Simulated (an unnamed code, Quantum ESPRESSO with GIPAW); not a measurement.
# From a shielding tensor to span, skew and asymmetry: 1H in KH2N

A GIPAW calculation (PBEsol, plane-wave PAW, Quantum ESPRESSO with GIPAW in a patched development version; no macroscopic shape term) gives this shielding tensor, in ppm and Cartesian axes, for one H site of KH2N (atom 5; bound to N; site symmetry 1):

```
     21.612        1.023        0.967
      0.544       29.359        2.254
      1.073        5.256       26.216
```

The cell is the P2_1/m form of a database entry, atoms relaxed, static and at 0 K.

Reference lines, from the same functional and files: 1H: δ = (29.71 − σ) / 1.204, zero at TMS, fitted to 11 measured values, from Ca(BH4)2, Ca(OH)2, CsH2PO4, LiBH4, LiH, MgH2, NaH, NaOH and NH4H2PO4, with a scatter of 0.61 ppm r.m.s., with σ taken with the shape term of a sphere (7.7 ppm here). Kinds of site that fitted badly were split off after the misses were seen, so the scatter is that of the points kept.

**Task.** Find the isotropic shielding, the principal values, span and skew, and the reduced anisotropy and asymmetry, and turn them into shifts.

1. The isotropic value is a third of the trace: (21.612 + 29.359 + 26.216) / 3 = 25.73 ppm.

2. Line positions depend to first order on the symmetric part alone, (σ + σᵀ)/2. The antisymmetric part, at most 1.50 ppm here, drops out. Less the isotropic value, the symmetric part is

```
     -4.117        0.784        1.020
      0.784        3.630        3.755
      1.020        3.755        0.487
```

3. For this traceless matrix D, let p = tr(D²)/6 = 10.31 and q = det(D)/2 = 26.35. With φ = arccos(q / p^(3/2)) / 3 = 12.43°, the eigenvalues are 2√p cos(φ + 120°·m): 6.27, -1.94 and -4.33. So σ11 = 21.40, σ22 = 23.79 and σ33 = 32.00 ppm.

4. Span Ω = σ33 − σ11 = 10.60 ppm. Skew κ = 3(σ_iso − σ22)/Ω = 0.55.

5. In the Haeberlen order, zz is the value farthest from σ_iso (32.00), yy the nearest (23.79). The reduced anisotropy is σ_zz − σ_iso = 6.27 ppm and η = (σ_yy − σ_xx)/(σ_zz − σ_iso) = 0.38.

6. On the shift scale δ = (29.71 − σ − 7.69) / 1.204: δ_iso = -3.08 ppm, δ11 = 0.52, δ22 = -1.47, δ33 = -8.29 ppm. From the shielding alone, a static powder pattern of a rigid site has its edges at δ11 and δ33 and its peak at δ22; dipolar couplings among these abundant spins would blur it. The line's scatter, 0.61 ppm, is the least error to expect on δ_iso. The slope was fitted to isotropic values, so its use on principal values is an assumption. The sphere's term is a rough estimate taken as isotropic; its anisotropy can move the principal values by a few ppm, most in hexagonal and trigonal cells, where this build's susceptibility is unreliable.

Wall times in the study that this comes from, which may hold more runs than are used here (PBEsol, KH2N, 8 atoms, k-mesh 6×7×5, cutoff 55 Ry), all on 4 MPI ranks of Intel Xeon 6975P-C (Granite Rapids), shared host:

| program | run | wall time |
| --- | --- | --- |
| Quantum ESPRESSO's pw.x | SCF | 28 s |
| Quantum ESPRESSO's gipaw.x | NMR shieldings | 5.1 min |

Each time is that of one step. Some steps read the files of earlier runs, which need not all be listed here.

[Banner, clock, file and message-heading lines were taken out of the pw.x and gipaw.x logs.]

[Logs are printed without paths, hosts, clocks, repeated set-up lines and the standing remarks that a program may print on its own settings, such as how far it seeks lower states.]

[Hosts, paths, dates, database ids (printed as entryN), source tags and the programs' standing remarks are cut or masked in the printed files.]

[This study's Quantum ESPRESSO runs used a patched development version (8.0dev).]
